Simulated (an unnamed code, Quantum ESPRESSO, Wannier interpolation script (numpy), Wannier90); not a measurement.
# SnTe: Hall conductivities by two programs, part 2 of 2

Aim: run one cell of SnTe through two programs and see how far the Hall conductivities agree.

unnamed code, and Quantum ESPRESSO with Wannier90; PBE, plane waves, spinors with spin–orbit coupling; Wannier interpolation.

So far. Step 4 (Berry-phase sums): On the meshes from coarse to fine the spin Hall component z:xy at 300 K reads 198, 195 and 195 (hbar/e) S/cm. The last step changes it by under 1 %, so at the Fermi energy the sum has settled for this model. Step 5 (The state with spin–orbit coupling, Quantum ESPRESSO): The run, held to time reversal, converged; its Fermi energy lies at 9.98 eV on this program's zero.

The database entry behind the starting cell differs from later determinations by our own check (about 0.3 % short), so it need not match the best structure at ambient conditions.

## (9) Sums over the zone

Level of this step: Wannier interpolation of PBE plane-wave DFT on spinors with spin-orbit coupling, PseudoDojo norm-conserving fully relativistic potentials; rigid bands, intrinsic parts (Wannier interpolation script (numpy)).

The same sums are made on Wannier90's model.

A script takes Wannier90's subspace and gauge as they are, with no iterations of its own, and reads the exact spin matrices. Pairs of states closer than 0.02 eV are damped in the spin and orbital sums (the key broadening serves the optics alone). Meshes are rounded to multiples of the Wannier mesh, and the results are averaged over the point group, which imposes its zeros and equalities. 

Input file berry.in:

```
seed = w
model = wannier90
reduce_mesh = true
fermi_energy = 9.98403
temperature = 300
threads = 2
meshes = 28 28 28  56 56 56  88 88 88
outer_window = -3.03 16.84
frozen_window = -3.03 10.4
broadening = 0.1
```

Run with:

```sh
python berry.py berry.in
```

Output:

```text
Wannier interpolation of Berry-phase quantities

 bands 26, functions 16, k-points 64 (4 4 4), neighbours 8
 states in the outer window: 16 to 22; frozen: 10 to 14
 subspace: Omega_I = 25.5872 A^2 [...]; least singular value of the projections 6.05e-01; [...]; share on the trial orbitals 0.9925
 total spread 37.3759 A^2
   n      centre (A)                     spread (A^2)
   1    0.0000    0.0000    0.0000     1.7344
   2    0.0000    0.0000    0.0000     1.7344
   3    0.0000    0.0000    0.0000     2.9586
   4    0.0000    0.0000    0.0000     2.9586
   5    0.0000    0.0000    0.0000     2.9586
   6    0.0000    0.0000    0.0000     2.9586
[...]
sums are averaged over 96 operations of the point group (48 with time reversal)
 model ready after 0 s

 anomalous Hall conductivity at the Fermi level (S/cm)
   mesh            T = 0: yz          zx          xy    |  T: yz          zx          xy       seconds   points summed
   28   28   28          0.0         0.0         0.0  |         0.0         0.0         0.0       6.5     21952
   56   56   56          0.0         0.0         0.0  |         0.0         0.0         0.0       2.0      6656
   88   88   88          0.0         0.0         0.0  |         0.0         0.0         0.0       6.0     20992
 mesh 28 28 28: spin Hall z:xy x:yz y:zx     203.0     203.0     203.0; orbital     364.9     364.9     364.9; Nernst   0.000   0.000   0.000
 mesh 56 56 56: spin Hall z:xy x:yz y:zx     199.6     199.6     199.6; orbital     366.5     366.5     366.5; Nernst   0.000   0.000   0.000
 mesh 88 88 88: spin Hall z:xy x:yz y:zx     199.4     199.4     199.4; orbital     366.5     366.5     366.5; Nernst   0.000   0.000   0.000
 largest part removed by the averaging on the shifted mesh 28 28 28 (noise of model and mesh): ahc 0, shc 8, ohc 10

 at the Fermi level, T = 300 K: states below 10.000, density of states 0.015 /eV a cell
[...]
plasma energies xx yy zz (eV):    0.238    0.238    0.238
[...]
spin Hall conductivity ((hbar/e) S/cm); rows current, columns field
   x         0.0        0.0        0.0
             0.0        0.0      199.4
             0.0     -199.4        0.0
   y         0.0        0.0     -199.4
             0.0        0.0        0.0
           199.4        0.0        0.0
   z         0.0      199.4        0.0
          -199.4        0.0        0.0
             0.0        0.0        0.0
 orbital (atom-centred) Hall conductivity ((hbar/e) S/cm); rows current, columns field
   x         0.0        0.0        0.0
             0.0        0.0      366.5
             0.0     -366.5        0.0
   y         0.0        0.0     -366.5
             0.0        0.0        0.0
           366.5        0.0        0.0
   z         0.0      366.5        0.0
          -366.5        0.0        0.0
             0.0        0.0        0.0
[...]
done after 15 s
```

Wall time 15 s (2 threads of Arm Neoverse V2, shared host); peak memory 0.12 GiB; 29 s of CPU time.

The model follows the run's bands within 0.55 eV of the Fermi energy to 14 meV r.m.s. and 33 meV at worst, inside the 50 and 400 meV that were set as limits.

On the meshes from coarse to fine the spin Hall component z:xy at 300 K reads 203, 200 and 199 (hbar/e) S/cm. The last step changes it by under 1 %, so at the Fermi energy the sum has settled for this model.

## (10) Side by side

Potentials: norm-conserving in the unnamed code, norm-conserving in Quantum ESPRESSO (PseudoDojo in both, but not the same files for Sn and Te). Cutoffs 870 and 925.2 eV, self-consistent meshes 6×6×6 and 6×6×6, smearing 0.05 and 0.05 eV.

| quantity | unnamed code | Quantum ESPRESSO |
| --- | --- | --- |
| spin Hall conductivity ((hbar/e) S/cm) | 195 | 199 |
| miss along the path near the Fermi energy, r.m.s. (eV) | 0.01696 | 0.0145 |

The runs together, line z:xy. Table of spin Hall conductivity, z:xy by shift of the Fermi energy, zero at the neutral filling; values in (hbar/e) S/cm:

| shift of the Fermi energy (eV) | unnamed code | Quantum ESPRESSO |
| --- | --- | --- |
| -1.50 | 146 | 146 |
| -1.40 | 141 | 142 |
| -1.35 | 139 | 139 |
| -1.25 | 134 | 135 |
| -1.20 | 132 | 133 |
| -1.10 | 129 | 130 |
| -1.00 | 131 | 133 |
| -0.95 | 134 | 136 |
| -0.85 | 137 | 140 |
| -0.75 | 140 | 144 |
| -0.70 | 143 | 147 |
| -0.60 | 150 | 156 |
| -0.55 | 152 | 159 |
| -0.45 | 153 | 161 |
| -0.35 | 139 | 148 |
| -0.30 | 131 | 138 |
| -0.20 | 153 | 160 |
| -0.10 | 192 | 197 |
| -0.05 | 196 | 200 |
| 0.00 | 195 | 199 |
| 0.05 | 188 | 194 |
| 0.10 | 182 | 192 |
| 0.20 | 239 | 261 |
| 0.30 | 348 | 380 |
| 0.35 | 416 | 453 |
| 0.45 | 573 | 614 |
| 0.55 | 704 | 734 |
| 0.60 | 730 | 750 |
| 0.70 | 707 | 712 |
| 0.75 | 672 | 664 |
| 0.85 | 545 | 511 |
| 0.95 | 397 | 380 |
| 1.00 | 340 | 329 |
| 1.10 | 253 | 243 |
| 1.20 | 184 | 177 |
| 1.25 | 156 | 148 |
| 1.35 | 106 | 100 |
| 1.40 | 86.3 | 82.1 |
| 1.50 | 50.1 | 45.9 |

## (11) A check by hand

The volume an atom is 31.28 Å³, and its cube root, d = 3.15 Å, serves as a length scale. One conductance quantum over that length gives (e²/h)/d = 3.874×10⁻⁵ S / 3.15×10⁻⁸ cm = 1230 S/cm. The computed 199 (ħ/e) × S/cm is 0.16 of that.

## (12) Results

```json
{
  "spin Hall conductivity, the unnamed code": "195 (hbar/e) S/cm",
  "spin Hall conductivity, Quantum ESPRESSO": "199 (hbar/e) S/cm"
}
```

**Reading.** The spin Hall conductivities, 195 and 199, differ by 2.0 % of the larger. The zeros of the two scans lie at different places in the gap, so features outside it appear shifted against each other. Both models are summed by one script on like meshes, so this tests the states and the Wannier functions, not the sum. The spin operators differ too: projected for the unnamed code, exact for Quantum ESPRESSO. postw90, at 0 K, on coarse meshes and at the typed Fermi energy, gives a spin Hall component z:xy of 159 on 28×28×28; sums at 0 K on such meshes scatter, so these are rough checks. The orbital Hall values in the logs, 353 and 366, use the same shells but different trial orbitals. Only the intrinsic part is computed; wherever there are carriers, scattering adds side-jump and skew parts of either sign.

[Logs and program files are shortened in this print: banners, set-up blocks, solver, clock and traceback lines can be left out without a mark of their own.]

[Logs are printed without paths, hosts, clocks, repeated set-up lines and the standing remarks that a program may print on its own settings, such as how far it seeks lower states.]

[Hosts, paths, dates, database ids (printed as entryN), source tags and the programs' standing remarks are cut or masked in the printed files.]

[Where a cell is said to come from a database of computed structures, the database is the Materials Project.]

[Lattice constants of own cells that a recipe calls measured were typed without a cited source.]

[This study's Quantum ESPRESSO runs used version 7.5.]
